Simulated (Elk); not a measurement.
**TaC: convergence and level of theory in optics**

Aim: to see which settings the spectrum of TaC depends on, and what each costs. The cell comes from an older database entry, whose edges can differ from later determinations, mostly by under a per cent.

Main program and level: Elk 11.2.3 (patched build); DFT, LDA, all-electron APW+lo, Dirac cores, scalar-relativistic bands, independent-particle optical response without local fields.

Most raw output is cut from this account.

The database entry behind the starting cell differs from later determinations by our own check (0.1 to 0.3 % short, probably kX units), so it need not match the best structure at ambient conditions.

## Step 1: Set-up

It takes space group Fm-3m (No. 225, cubic). The conventional cell has a = 4.446 Å, b = 4.446 Å, c = 4.446 Å, α = 90.00°, β = 90.00°, γ = 90.00°. Ta has 6 C at 2.22 Å nearest. Nearest to C lie 6 Ta at 2.22 Å. Farther neighbours are not listed.

## Step 2: Ground state

The self-consistent density comes first; it also tells whether there is a gap, which decides the occupations and the need for a Drude term.

This step: DFT, LDA, all-electron APW+lo, Dirac cores, scalar-relativistic bands, ground state (Elk 11.2.3 (patched build)).

Input file elk.in:

```
tasks
  0
  120

xctype
  3

nempty
  12

lorbcnd
  .true.

rgkmax
  7.0

swidth
  0.0018375

maxscl
  100

epsengy
  1e-05

sppath
  './'

avec
  0.000000000000 4.200861175043 4.200861175043
  4.200861175043 0.000000000000 4.200861175043
  4.200861175043 4.200861175043 0.000000000000

atoms
  2
  'Ta.in'
  1
  0.000000000000 0.000000000000 0.000000000000   0.000 0.000 0.000
  'C.in'
  1
  0.500000000000 0.500000000000 0.500000000000   0.000 0.000 0.000

ngridk
  12 12 12
```

On the command line:

```sh
$ OMP_NUM_THREADS=4 elk
```

Run time: 10 s. Hardware: 4 threads of Arm Neoverse V1, shared host; peak memory 0.07 GiB; 33 s of CPU time.

This step gave:

* total energy: -15655 Ha
* Fermi energy: 14.17 eV
* DOS at the Fermi level: 0.9695 states/eV/cell

There are states at the Fermi level within the smearing, so the occupations stay smeared and the carriers get a Drude term.

## Step 3: Independent particles

The spectrum is a sum over vertical transitions between filled and empty bands at the fixed density, so many empty bands are needed.

This step: DFT, LDA, all-electron APW+lo, Dirac cores, scalar-relativistic bands, independent-particle optical response without local fields (Elk 11.2.3 (patched build)).

Edit elk.in of step 2 so:

```diff
@@ -1,4 +1,9 @@
 tasks
-  0
-  120
+  121
+
+optcomp
+  1 1
+
+intraband
+  .true.
 
@@ -17,9 +22,7 @@
 swidth
-  0.0018375
+  0.0055124
 
-maxscl
-  100
-
-epsengy
-  1e-05
+wplot
+  400 100 0
+  0.0 0.58799
```

On the command line:

```sh
$ OMP_NUM_THREADS=4 elk
```

Elapsed: 2.5 s, on 4 threads; peak memory 0.02 GiB; 9.9 s of CPU time.

This step gave:

* Drude plasma energy, first axis: 8.386 eV

The Im ε, E ∥ x has structure finer than the step of the table below, so its rows give means over 0.5 eV, whole bins alone (the curve runs from 0.32 to 16.0 eV). Peaks (eV: height): 1.72: 13.4, 4.68: 15.7, 5.32: 16.0.

Sum at mesh points, not converged in k. The Im ε, E ∥ x by photon energy; means over each step:

| photon energy (eV) | Im ε, E ∥ x |
| --- | --- |
| 1.0 | 21.2 |
| 1.5 | 11.7 |
| 2.0 | 10.4 |
| 2.5 | 6.79 |
| 3.0 | 7.67 |
| 3.5 | 7.31 |
| 4.0 | 11.0 |
| 4.5 | 14.6 |
| 5.0 | 13.4 |
| 5.5 | 12.9 |
| 6.0 | 9.87 |
| 6.5 | 9.78 |
| 7.0 | 9.43 |
| 7.5 | 7.40 |
| 8.0 | 7.22 |
| 8.5 | 8.00 |
| 9.0 | 6.95 |
| 9.5 | 4.83 |
| 10.0 | 5.45 |
| 10.5 | 4.81 |
| 11.0 | 3.85 |
| 11.5 | 4.90 |
| 12.0 | 4.99 |
| 12.5 | 4.28 |
| 13.0 | 3.32 |
| 13.5 | 2.71 |
| 14.0 | 2.40 |
| 14.5 | 2.20 |
| 15.0 | 1.73 |
| 15.5 | 1.37 |

## Step 4: Ground state with PBE

The potential changes, so the ground state is converged anew from the last density.

This step: DFT, PBE, all-electron APW+lo, Dirac cores, scalar-relativistic bands, ground state (Elk 11.2.3 (patched build)).

Edit elk.in of step 3 so:

```diff
@@ -1,12 +1,7 @@
 tasks
-  121
-
-optcomp
-  1 1
-
-intraband
-  .true.
+  1
+  120
 
 xctype
-  3
+  20
 
@@ -22,7 +17,9 @@
 swidth
-  0.0055124
+  0.0018375
 
-wplot
-  400 100 0
-  0.0 0.58799
+maxscl
+  100
+
+epsengy
+  1e-05
```

On the command line:

```sh
$ OMP_NUM_THREADS=4 elk
```

It took 14 s on 4 threads; peak memory 0.08 GiB.

Numbers from this step:

- total energy: -15664 Ha
- Fermi energy: 14.53 eV
- DOS at the Fermi level: 0.9699 states/eV/cell

## Step 5: Functional PBE

Another local or semilocal functional on the same cell shows how much of the result is the choice of functional.

This step: DFT, PBE, all-electron APW+lo, Dirac cores, scalar-relativistic bands, independent-particle optical response without local fields (Elk 11.2.3 (patched build)).

Edit elk.in of step 4 so:

```diff
@@ -1,4 +1,9 @@
 tasks
-  1
-  120
+  121
+
+optcomp
+  1 1
+
+intraband
+  .true.
 
@@ -17,9 +22,7 @@
 swidth
-  0.0018375
+  0.0055124
 
-maxscl
-  100
-
-epsengy
-  1e-05
+wplot
+  400 100 0
+  0.0 0.58799
```

On the command line:

```sh
$ OMP_NUM_THREADS=4 elk
```

The job ended after 2.7 s (4 threads; peak memory 0.02 GiB; 11 s of CPU time).

Read-outs, printed or worked out from the files:

* Drude plasma energy, first axis: 8.442 eV

The Im ε has structure finer than the step of the table below, so its rows give means over 0.5 eV, whole bins alone (the curve runs from 0.32 to 16.0 eV). Peaks (eV: height): base run 1.72: 13.4, 4.68: 15.7, 5.32: 16.0; functional PBE 1.68: 14.4, 2.84: 8.62, 4.72: 15.3, 5.36: 15.6.

The runs together. The Im ε by photon energy; means over each step:

| photon energy (eV) | base run | functional PBE |
| --- | --- | --- |
| 1.0 | 21.2 | 20.5 |
| 1.5 | 11.7 | 12.7 |
| 2.0 | 10.4 | 9.86 |
| 2.5 | 6.79 | 6.32 |
| 3.0 | 7.67 | 7.42 |
| 3.5 | 7.31 | 7.14 |
| 4.0 | 11.0 | 9.69 |
| 4.5 | 14.6 | 14.4 |
| 5.0 | 13.4 | 13.2 |
| 5.5 | 12.9 | 13.1 |
| 6.0 | 9.87 | 9.70 |
| 6.5 | 9.78 | 9.70 |
| 7.0 | 9.43 | 9.24 |
| 7.5 | 7.40 | 7.70 |
| 8.0 | 7.22 | 7.11 |
| 8.5 | 8.00 | 7.41 |
| 9.0 | 6.95 | 7.58 |
| 9.5 | 4.83 | 4.96 |
| 10.0 | 5.45 | 5.31 |
| 10.5 | 4.81 | 5.00 |
| 11.0 | 3.85 | 3.93 |
| 11.5 | 4.90 | 4.74 |
| 12.0 | 4.99 | 5.11 |
| 12.5 | 4.28 | 4.49 |
| 13.0 | 3.32 | 3.18 |
| 13.5 | 2.71 | 2.83 |
| 14.0 | 2.40 | 2.25 |
| 14.5 | 2.20 | 2.15 |
| 15.0 | 1.73 | 1.84 |
| 15.5 | 1.37 | 1.51 |

The Drude plasma energy along the first axis goes from 8.39 to 8.44 eV, at 1.3 times the base run's time with the bands' step included (this step alone took 2.7 s, against 2.5 s).

## Step 6: Ground state with TB-mBJ

This step: DFT, mBJ, all-electron APW+lo, Dirac cores, scalar-relativistic bands, ground state (Elk 11.2.3 (patched build)).

Edit elk.in of step 5 so:

```diff
@@ -1,12 +1,10 @@
 tasks
-  121
-
-optcomp
-  1 1
-
-intraband
-  .true.
+  1
+  120
 
 xctype
-  20
+  100 208 12
+
+metagga
+  .true.
 
@@ -22,7 +20,9 @@
 swidth
-  0.0055124
+  0.0018375
 
-wplot
-  400 100 0
-  0.0 0.58799
+maxscl
+  100
+
+epsengy
+  1e-05
```

On the command line:

```sh
$ OMP_NUM_THREADS=4 elk
```

The job ended after 51 s (4 threads; peak memory 0.17 GiB; 2.7 min of CPU time).

Read-outs, printed or worked out from the files:

| Item | Value |
| --- | --- |
| Fermi energy | 14.94 eV |
| DOS at the Fermi level | 0.9459 states/eV/cell |

## Step 7: Functional TB-mBJ

The TB-mBJ potential is a meta-GGA potential fitted to gaps; it has no energy functional, so it serves for bands and spectra only.

This step: DFT, mBJ, all-electron APW+lo, Dirac cores, scalar-relativistic bands, independent-particle optical response without local fields (Elk 11.2.3 (patched build)).

Edit elk.in of step 6 so:

```diff
@@ -1,4 +1,9 @@
 tasks
-  1
-  120
+  121
+
+optcomp
+  1 1
+
+intraband
+  .true.
 
@@ -20,9 +25,7 @@
 swidth
-  0.0018375
+  0.0055124
 
-maxscl
-  100
-
-epsengy
-  1e-05
+wplot
+  400 100 0
+  0.0 0.58799
```

On the command line:

```sh
$ OMP_NUM_THREADS=4 elk
```

Run time: 2.9 s. Hardware: 4 threads; peak memory 0.03 GiB.

Read-outs, printed or worked out from the files:

- Drude plasma energy, first axis: 8.667 eV

TB-mBJ gaps from this build of Elk lie 0.1 to 0.25 eV off published all-electron values in test cases.

The Im ε has structure finer than the step of the table below, so its rows give means over 0.5 eV, whole bins alone (the curve runs from 0.32 to 16.0 eV). Peaks (eV: height): base run 1.72: 13.4, 4.68: 15.7, 5.32: 16.0; functional TB-mBJ 4.56: 14.6, 5.48: 12.8, 6.80: 9.88, 7.48: 10.0, 9.12: 9.07, 10.44: 6.05.

The runs together. The Im ε by photon energy; means over each step:

| photon energy (eV) | base run | functional TB-mBJ |
| --- | --- | --- |
| 1.0 | 21.2 | 22.3 |
| 1.5 | 11.7 | 14.4 |
| 2.0 | 10.4 | 8.14 |
| 2.5 | 6.79 | 5.44 |
| 3.0 | 7.67 | 6.71 |
| 3.5 | 7.31 | 6.63 |
| 4.0 | 11.0 | 8.72 |
| 4.5 | 14.6 | 13.8 |
| 5.0 | 13.4 | 11.9 |
| 5.5 | 12.9 | 11.7 |
| 6.0 | 9.87 | 9.41 |
| 6.5 | 9.78 | 8.60 |
| 7.0 | 9.43 | 8.87 |
| 7.5 | 7.40 | 8.88 |
| 8.0 | 7.22 | 7.19 |
| 8.5 | 8.00 | 7.05 |
| 9.0 | 6.95 | 8.19 |
| 9.5 | 4.83 | 5.94 |
| 10.0 | 5.45 | 4.62 |
| 10.5 | 4.81 | 5.35 |
| 11.0 | 3.85 | 4.23 |
| 11.5 | 4.90 | 4.42 |
| 12.0 | 4.99 | 4.46 |
| 12.5 | 4.28 | 4.46 |
| 13.0 | 3.32 | 3.70 |
| 13.5 | 2.71 | 2.61 |
| 14.0 | 2.40 | 2.48 |
| 14.5 | 2.20 | 1.90 |
| 15.0 | 1.73 | 2.17 |
| 15.5 | 1.37 | 1.81 |

The Drude plasma energy along the first axis goes from 8.39 to 8.67 eV, at 4.2 times the base run's time with the bands' step included (this step alone took 2.9 s, against 2.5 s).

## Step 8: Ground state with TB-mBJ and spin-orbit coupling

This step: DFT, mBJ, all-electron APW+lo, Dirac cores, scalar-relativistic bands with second-variational spin-orbit coupling, ground state (Elk 11.2.3 (patched build)).

Edit elk.in of step 7 so:

```diff
@@ -1,9 +1,4 @@
 tasks
-  121
-
-optcomp
-  1 1
-
-intraband
-  .true.
+  1
+  120
 
@@ -24,8 +19,16 @@
 
+spinorb
+  .true.
+
+cmagz
+  .true.
+
 swidth
-  0.0055124
+  0.0018375
 
-wplot
-  400 100 0
-  0.0 0.58799
+maxscl
+  100
+
+epsengy
+  1e-05
```

On the command line:

```sh
$ OMP_NUM_THREADS=4 elk
```

It took 5.3 min on 4 threads; peak memory 0.5 GiB; 20 min of CPU time.

This step gave:

* DOS at the Fermi level: 0.9884 states/eV/cell
* total moment: 6.51e-22 μB

## Step 9: Spin-orbit coupling, TB-mBJ

Does spin-orbit coupling matter here? It needs spinor wave functions, so it costs several times more.

This step: DFT, mBJ, all-electron APW+lo, Dirac cores, scalar-relativistic bands with second-variational spin-orbit coupling, independent-particle optical response without local fields (Elk 11.2.3 (patched build)).

Edit elk.in of step 8 so:

```diff
@@ -1,4 +1,9 @@
 tasks
-  1
-  120
+  121
+
+optcomp
+  1 1
+
+intraband
+  .true.
 
@@ -26,9 +31,7 @@
 swidth
-  0.0018375
+  0.0055124
 
-maxscl
-  100
-
-epsengy
-  1e-05
+wplot
+  400 100 0
+  0.0 0.58799
```

On the command line:

```sh
$ OMP_NUM_THREADS=4 elk
```

Run time: 9.6 s. Hardware: 4 threads; peak memory 0.02 GiB.

This step gave:

```
Drude plasma energy, first axis : 8.597 eV
```

TB-mBJ gaps from this build of Elk lie 0.1 to 0.25 eV off published all-electron values in test cases.

The Im ε has structure finer than the step of the table below, so its rows give means over 0.5 eV, whole bins alone (the curve runs from 0.32 to 16.0 eV). Peaks (eV: height): functional TB-mBJ 4.56: 14.6, 5.48: 12.8, 6.80: 9.88, 7.48: 10.0, 9.12: 9.07, 10.44: 6.05; spin-orbit coupling, TB-mBJ 1.52: 15.5, 4.60: 15.4, 5.44: 13.3, 6.92: 10.1, 7.40: 9.47, 10.08: 5.66.

The runs together. Table of Im ε by photon energy; means over each step:

| photon energy (eV) | functional TB-mBJ | spin-orbit coupling, TB-mBJ |
| --- | --- | --- |
| 1.0 | 22.3 | 22.2 |
| 1.5 | 14.4 | 13.9 |
| 2.0 | 8.14 | 8.61 |
| 2.5 | 5.44 | 5.45 |
| 3.0 | 6.71 | 7.08 |
| 3.5 | 6.63 | 6.61 |
| 4.0 | 8.72 | 9.80 |
| 4.5 | 13.8 | 13.6 |
| 5.0 | 11.9 | 11.5 |
| 5.5 | 11.7 | 11.7 |
| 6.0 | 9.41 | 9.57 |
| 6.5 | 8.60 | 8.76 |
| 7.0 | 8.87 | 9.08 |
| 7.5 | 8.88 | 8.70 |
| 8.0 | 7.19 | 7.28 |
| 8.5 | 7.05 | 7.24 |
| 9.0 | 8.19 | 7.87 |
| 9.5 | 5.94 | 5.96 |
| 10.0 | 4.62 | 5.00 |
| 10.5 | 5.35 | 5.24 |
| 11.0 | 4.23 | 4.39 |
| 11.5 | 4.42 | 4.29 |
| 12.0 | 4.46 | 4.31 |
| 12.5 | 4.46 | 4.51 |
| 13.0 | 3.70 | 3.56 |
| 13.5 | 2.61 | 2.69 |
| 14.0 | 2.48 | 2.47 |
| 14.5 | 1.90 | 1.93 |
| 15.0 | 2.17 | 2.14 |
| 15.5 | 1.81 | 1.84 |

Against “functional TB-mBJ”: The Drude plasma energy along the first axis goes from 8.67 to 8.60 eV, at 6.2 times that run's time with the bands' step included (this step alone took 9.6 s, against 2.9 s).

## Step 10: The ladder

Times include the step that made the bands; memory is that of the last step alone.

Times are for 4 threads of Arm Neoverse V1, shared host. The runs compared:

| no. | run | Drude plasma energy, first axis (eV) | time | memory (GiB) |
| --- | --- | --- | --- | --- |
| 1 | independent particles | 8.386 | 13 s | 0.02 |
| 2 | functional PBE | 8.442 | 16 s | 0.02 |
| 3 | functional TB-mBJ | 8.667 | 54 s | 0.03 |
| 4 | spin-orbit coupling, TB-mBJ | 8.597 | 5.5 min | 0.02 |

## Step 11: Summary of results

| Item | Value |
| --- | --- |
| Drude plasma energy, first axis | 8.39 eV |

**Reading.** The Drude plasma energy along the first axis moves most in “functional TB-mBJ” (+3 %). It changes by under 1 % in “spin-orbit coupling, TB-mBJ, against functional TB-mBJ” and “functional PBE”. Along x the bare Drude plasma energy is 8.4 eV; Re ε first rises through zero at 2.52 eV, far lower, because interband transitions screen the carriers. Im ε is 5.6 there, so the loss peak at that energy is weak. Across the runs of step 10 the Drude plasma energy, first axis runs from 8.39 eV (independent particles) to 8.67 eV (functional TB-mBJ), while the wall time spans a factor of 26. The carriers' damping of 0.15 eV is typed, not computed; at 0.8 eV the carriers give 80 % of Im ε along the first axis; the rest comes from the sum over bands, which at low energy also holds close bands and the noise of the mesh. Spin-orbit coupling is left out of the base run although heavy atoms are present. In the base run the sum runs over mesh points 0.20 Å⁻¹ apart with no interpolation, so peaks are partly noise of the mesh, and the Drude plasma energy, a sum over the Fermi surface, isn't converged.

[Machine, clock and banner lines and Python warnings are left out of the logs.]

[Logs are printed without paths, hosts, clocks, repeated set-up lines and the standing remarks that a program may print on its own settings, such as how far it seeks lower states.]

[Hosts, paths, dates, database ids (printed as entryN), source tags and the programs' standing remarks are cut or masked in the printed files.]
